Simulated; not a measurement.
**How Bi2Te2Pb2S3 (Saddlebackite 9 layer) absorbs and reflects light**

Wanted: where Bi2Te2Pb2S3 (Saddlebackite 9 layer) starts to absorb, how strongly, and its refractive index. The cell comes from an older database entry, whose edges can differ from later determinations, mostly by under a per cent.

Calculated with an electronic-structure code; DFT, PBE, plane-wave PAW, default files, scalar-relativistic, independent-particle optical response without local fields.

## Step 1: The structure

It takes space group P-3m1 (No. 164, trigonal). The conventional cell has a = 4.258 Å, b = 4.258 Å, c = 16.943 Å, α = 90.00°, β = 90.00°, γ = 120.00°. Bi has 3 S at 3.02 Å and 3 Te at 3.04 Å nearest. Pb has 6 S at 2.99 to 3.00 Å nearest. Nearest to Te lie 3 Bi at 3.04 Å. Nearest to S lie 6 Pb at 3.00 Å. Nearest to S lie 3 Pb at 2.99 Å and 3 Bi at 3.02 Å. Farther neighbours and most contacts between anions are not listed.

Structure file:

```cif
data_structure
_symmetry_space_group_name_H-M 'P 1'
_symmetry_Int_Tables_number 1
_cell_length_a 4.2579
_cell_length_b 4.2579
_cell_length_c 16.9431
_cell_angle_alpha 90.000
_cell_angle_beta 90.000
_cell_angle_gamma 120.000
_cell_volume 266.02
loop_
_atom_site_label
_atom_site_type_symbol
_atom_site_fract_x
_atom_site_fract_y
_atom_site_fract_z
_atom_site_occupancy
Bi1 Bi 0.00000 0.00000 0.80523 1
Bi2 Bi 0.00000 0.00000 0.19477 1
Pb3 Pb 0.66667 0.33333 0.39877 1
Pb4 Pb 0.33333 0.66667 0.60123 1
Te5 Te 0.66667 0.33333 0.08940 1
Te6 Te 0.33333 0.66667 0.91060 1
S7 S 0.00000 0.00000 0.50000 1
S8 S 0.66667 0.33333 0.70183 1
S9 S 0.33333 0.66667 0.29817 1
```

## Step 2: Ground state and bands

First the ground state: is it a metal or has it a gap?

This step: DFT, PBE, plane-wave PAW, default files, scalar-relativistic, ground state.

input.yaml reads:

```yaml
crystal:
  lattice:
    - [4.25788, 0.0, 0.0]
    - [-2.12894, 3.6874322463, 0.0]
    - [0.0, 0.0, 16.9431]
  atoms:
    - { symbol: Bi, position: [0.0, 0.0, 0.80523] }
    - { symbol: Bi, position: [0.0, 0.0, 0.19477] }
    - { symbol: Pb, position: [0.6666666667, 0.3333333333, 0.39877] }
    - { symbol: Pb, position: [0.3333333333, 0.6666666667, 0.60123] }
    - { symbol: Te, position: [0.6666666667, 0.3333333333, 0.0894] }
    - { symbol: Te, position: [0.3333333333, 0.6666666667, 0.9106] }
    - { symbol: S, position: [0.0, 0.0, 0.5] }
    - { symbol: S, position: [0.6666666667, 0.3333333333, 0.70183] }
    - { symbol: S, position: [0.3333333333, 0.6666666667, 0.29817] }
kpoints:
  mp_grid: { grid: [6, 6, 2] }
  band_path:
    path:
      - [[0.0, 0.0, 0.0], [0.5, 0.0, 0.0], [0.33333333, 0.33333333, 0.0], [0.0, 0.0, 0.0], [0.0, 0.0, 0.5], [0.5, 0.0, 0.5], [0.33333333, 0.33333333, 0.5], [0.0, 0.0, 0.5]]
      - [[0.5, 0.0, 0.5], [0.5, 0.0, 0.0]]
      - [[0.33333333, 0.33333333, 0.0], [0.33333333, 0.33333333, 0.5]]
    npoints: 6
scf:
  occupations: { method: fermi_dirac, width: 0.05 }
  n_extra_bands: 13
hamiltonian:
  xc: pbe
  pseudopotentials: { kind: paw }
output:
  forces: true
  stress: true
  populations: true
  write_bands: true
```

Command:

```console
> dft run input.yaml --threads 4 --pin off --max-ram 8192MiB --backend cpu --events-out ev --progress --plain --runs-dir out
```

Numbers of over 12 decimals in the logs are rounded to 6 here.

The program printed:

```text
scf.n_extra_bands = 13 over 54 filled bands (N_el = 108.0): the run solves 67 bands
Engine: dft, x86_64-unknown-linux-gnu
Pseudopotentials: kind: paw
Pseudopotential: Bi, paw, valence charge 15, recommended cutoff 420 eV (normal), Bi.paw
Pseudopotential: Pb, paw, valence charge 14, recommended cutoff 420 eV (normal), Pb.paw
Pseudopotential: Te, paw, valence charge 16, recommended cutoff 420 eV (normal), Te.paw
Pseudopotential: S, paw, valence charge 6, recommended cutoff 420 eV (normal), S.paw
Functional definition: PBE
  parameter kappa = 0.804
  parameter beta = 0.066725
  exchange = pbe_x(kappa = kappa, mu = beta*pi^2/3)
  correlation = pbe_c(beta = beta)
Crystal: 9 atoms, lattice volume = 266.018 Å³
Basis set: ecut = 420 eV, 5175 PW (Γ), exchange–correlation on 60×60×240 points (8 copies of the dense FFT grid, shifted against one another)
Bands: 67, of which v1, the nominal top of the filled ones, is band 54 counted from 1 (53 counted from 0)
Symmetry: 12 space group operations
Space group: P-3m1 (ITA 164), of the structure as read, at distance tolerance 6.4e-5 Å
k-points: 14 of 72
Non-local potential: Bi, projectors of the file, l = 0: 2, l = 1: 2, l = 2: 2, l = 3: 2
Non-local potential: Pb, projectors of the file, l = 0: 2, l = 1: 2, l = 2: 2, l = 3: 2
Non-local potential: Te, projectors of the file, l = 0: 2, l = 1: 2, l = 2: 2, l = 3: 2
Non-local potential: S, projectors of the file, l = 0: 2, l = 1: 2, l = 2: 2
PAW form: soft (Blöchl's): semilocal exchange-correlation on the pseudo side does not see the compensation charge
PAW one-centre angular grid: Bi, 590 points (default); XC on 64 Gauss nodes
PAW one-centre angular grid: Pb, 590 points (default); XC on 64 Gauss nodes
PAW one-centre angular grid: Te, 590 points (default); XC on 64 Gauss nodes
PAW one-centre angular grid: S, 110 points (default); XC on 64 Gauss nodes
Initial density: superposition of atomic densities (neutral atoms: chi_scale 0, normalization atom), corrected by the library's trained network
Initial wavefunctions: pseudopotential atomic-orbital guess
Functional: x = pbe(κ = 0.804, μ = 0.219515), c = pbe(β = 0.066725)
SCF iter   1: F=—  HF=-65275.659478 eV  |F-HF|=—  |Δ(HF+E_count)|=         —  Δρ=1.06e-3  dr2=6.25e-3  ethr=1.77e-3  ⟨swp⟩=7.2  Hψ=4044  notcnv=0  defer=7
preconditioner: auto → Resta (q_TF=auto, 2.348 Å⁻¹)  ε∞=3.5  [insulator: Δε(μ)=0.380 eV  Ē_g=11.917 eV  σ=0.050 eV  W_gap=0.96  n_scr=66 (ndim 8)  ℏωp=18.8 eV  f_vac=0.010  D(μ)=0.02/eV (n_scr^D=0)  ε∞_Penn≈3.5]
SCF iter   2: F=—  HF=-65275.655953 eV  |F-HF|=—  |Δ(HF+E_count)|=   3.53e-3  Δρ=5.96e-4  dr2=1.21e-3  ethr=5.78e-6  ⟨swp⟩=2.4  Hψ=1868  notcnv=0  defer=23
SCF iter   3: F=—  HF=-65275.656188 eV  |F-HF|=—  |Δ(HF+E_count)|=   2.35e-4  Δρ=2.64e-4  dr2=3.07e-4  ethr=1.12e-6  ⟨swp⟩=2.0  Hψ=1074  notcnv=0  defer=23
SCF iter   4: F=—  HF=-65275.656301 eV  |F-HF|=—  |Δ(HF+E_count)|=   1.13e-4  Δρ=7.29e-5  dr2=1.71e-5  ethr=2.84e-7  ⟨swp⟩=2.0  Hψ=1166  notcnv=0  defer=23
SCF iter   5: F=—  HF=-65275.656045 eV  |F-HF|=—  |Δ(HF+E_count)|=   2.56e-4  Δρ=2.54e-5  dr2=3.50e-6  ethr=1.58e-8  ⟨swp⟩=2.4  Hψ=1472  notcnv=0  defer=23
SCF iter   6: F=—  HF=-65275.656047 eV  |F-HF|=—  |Δ(HF+E_count)|=   1.52e-6  Δρ=5.45e-6  dr2=1.51e-7  ethr=3.25e-9  ⟨swp⟩=2.1  Hψ=1142  notcnv=0  defer=23
SCF iter   7: F=-65275.656047 eV  HF=-65275.656047 eV  |F-HF|=8.00e-10  |Δ(HF+E_count)|=   1.58e-7  Δρ=1.56e-6  dr2=1.21e-8  ethr=9.26e-11  ⟨swp⟩=11.3  Hψ=4909  notcnv=0
SCF 1 converged in 7 iterations: F = -65275.656047 eV  dr2 = 1.21e-8
  greatest PAW one-centre occupation: 0.998 electrons in one spin orbital (limit 2), on the Te atom at site 5 (counted from 0), in its partial waves of l = 2
NSCF: frozen V_eff on 57 k-points
SCF converged after 7 iterations
Free energy (F): -65275.656047 eV
Harris-Foulkes:  -65275.656047 eV  (|F-HF|=8.00e-10)
Internal energy: -65275.655751 eV  (E = F + TS)
E sigma→0 (E₀):  -65275.655899 eV
Entropy (-TS):   -0.000296 eV (-0.033 meV/atom)
Fermi energy:    8.498936 eV
--- Per-component energies (eV) ---
  E_band       = -886.514467
  E_kinetic    = 1854.576710
  E_local      = -8708.237664  (includes V_loc(G=0)·N_el)
  E_nonlocal   = 1288.235737
  E_hartree    = 3855.367569
  E_xc         = -1285.500919
  E_vxc        = -1024.899069  (∫ρ·V_xc dr)
  E_paw        = -53256.925462  (= ΣΔE_a)
  E_vpaw       = -2006.922926  (= ΣTr[D̂ρ^β])
  E_aug_tail   = -0.001145  (compensation charges beyond the density's cutoff)
  E_ewald      = -9023.170577
  E_smearing   = -0.000296  (= −TS)
  E_closure    = -0.000000  (closes the sum)
  Σ components = -65275.656047   (vs F -65275.656047, Δ=0.00e0)
--- Forces (eV/Å), atoms counted from 1 ---
  atom   1  Bi     0.00000000     0.00000000    -0.03344181
  atom   2  Bi     0.00000000     0.00000000     0.03344181
  atom   3  Pb    -0.00000000    -0.00000000    -0.02457036
  atom   4  Pb     0.00000000     0.00000000     0.02457036
  atom   5  Te    -0.00000000     0.00000000    -0.03997572
  atom   6  Te     0.00000000    -0.00000000     0.03997572
  atom   7  S      0.00000000    -0.00000000     0.00000000
  atom   8  S     -0.00000000    -0.00000000    -0.04557672
  atom   9  S     -0.00000000     0.00000000     0.04557672
  max |Σ_I F_I| component: 8.67e-18 eV/Å
--- Stress (GPa, compression-positive) ---
        0.944819       0.000000       0.000000
        0.000000       0.944819       0.000000
        0.000000       0.000000       1.057975
  P = ⅓ Tr σ = 0.9825 GPa (9.825 kbar)
--- Band table (eV; the first three rows and the last of 14) ---
  k-point 0: bands = [... 50 lower, 7.4514, 7.4899, 7.4899, 8.3083, 8.6890, 9.5976, 9.7852, 9.7852, ... 9 higher]
  k-point 1: bands = [... 50 lower, 7.4780, 7.4780, 7.7268, 7.9899, 9.0667, 9.3258, 9.9195, 9.9195, ... 9 higher]
  k-point 2: bands = [... 50 lower, 7.3180, 7.3687, 7.4100, 7.9639, 9.4459, 9.8328, 10.1976, 10.4181, ... 9 higher]
  k-point 13: bands = [... 50 lower, 7.0392, 7.0458, 7.1604, 7.1604, 10.2755, 10.2755, 10.6729, 10.9986, ... 9 higher]
--- Löwdin populations: 9 sites ---
  site symbol       q [e]
     0     Bi     14.4763
     1     Bi     14.4763
     2     Pb     13.4797
     3     Pb     13.4797
     4     Te     16.1351
     5     Te     16.1351
     6      S      6.4749
     7      S      6.5206
     8      S      6.5206
  spilling = 0.002794 (of n_electrons = 108.000000)
```

Run time: 6.1 s. Hardware: 4 threads of Intel Xeon 6975P-C (Granite Rapids), shared host; peak memory 1.1 GiB.

Read-outs, printed or worked out from the files:

| Item | Value |
| --- | --- |
| free energy | -65275.6560 eV |
| Fermi energy | 8.499 eV |
| gap by band count | 0.3807 eV |
| electrons | 108 |
| symmetry operations | 12 |
| pressure | 0.9825 GPa |
| volume | 266.0 Å³ |
| gap on the path | 0.3807 eV |
| least direct gap on the path | 0.3807 eV |

There is a gap, 0.38 eV on the path, so no carriers' term is needed. The cell is left with a pressure of 1.0 GPa and forces up to 0.05 eV/Å, as it stands unrelaxed at this level.

The electronic bands at the labelled points (eV, zero at the Fermi level; v1 is the highest filled band, c1 the lowest empty one):

```
    point     v4     v3     v2     v1    c1    c2    c3    c4
        Γ  -1.05  -1.01  -1.01  -0.19  0.19  1.10  1.29  1.29
  halfway  -1.57  -1.27  -0.94  -0.58  0.92  1.49  1.81  2.10
        M  -1.69  -1.63  -1.35  -0.81  0.94  1.49  1.67  2.08
  halfway  -1.59  -1.55  -1.21  -0.79  1.04  1.74  1.99  2.25
        K  -1.98  -1.00  -0.99  -0.99  1.49  1.49  1.83  3.05
  halfway  -1.43  -1.30  -0.83  -0.76  1.29  1.44  1.81  2.20
        Γ  -1.05  -1.01  -1.01  -0.19  0.19  1.10  1.29  1.29
  halfway  -1.01  -1.01  -0.92  -0.35  0.37  0.99  1.33  1.33
        A  -1.02  -1.02  -0.77  -0.51  0.57  0.83  1.42  1.42
  halfway  -1.47  -1.28  -1.12  -0.77  1.16  1.44  1.97  2.10
        L  -1.87  -1.67  -1.42  -0.66  0.66  1.72  1.82  2.12
  halfway  -2.01  -1.47  -0.96  -0.92  1.39  1.54  1.94  2.20
        H  -1.46  -1.45  -1.34  -1.34  1.78  1.78  2.17  2.50
  halfway  -1.28  -1.19  -1.12  -0.90  1.62  1.65  1.72  1.77
        A  -1.02  -1.02  -0.77  -0.51  0.57  0.83  1.42  1.42
jump to L  -1.87  -1.67  -1.42  -0.66  0.66  1.72  1.82  2.12
  halfway  -1.84  -1.49  -1.38  -0.77  0.82  1.53  1.82  1.97
        M  -1.69  -1.63  -1.35  -0.81  0.94  1.49  1.67  2.08
jump to K  -1.98  -1.00  -0.99  -0.99  1.49  1.49  1.83  3.05
  halfway  -1.80  -1.14  -1.14  -1.14  1.62  1.62  1.96  2.78
        H  -1.46  -1.45  -1.34  -1.34  1.78  1.78  2.17  2.50
```

(Part 1 of 2 ends here.)

[Logs are printed without paths, hosts, clocks, repeated set-up lines and the standing remarks that a program may print on its own settings, such as how far it seeks lower states.]

[Hosts, paths, dates, database ids (printed as entryN), source tags and the programs' standing remarks are cut or masked in the printed files.]
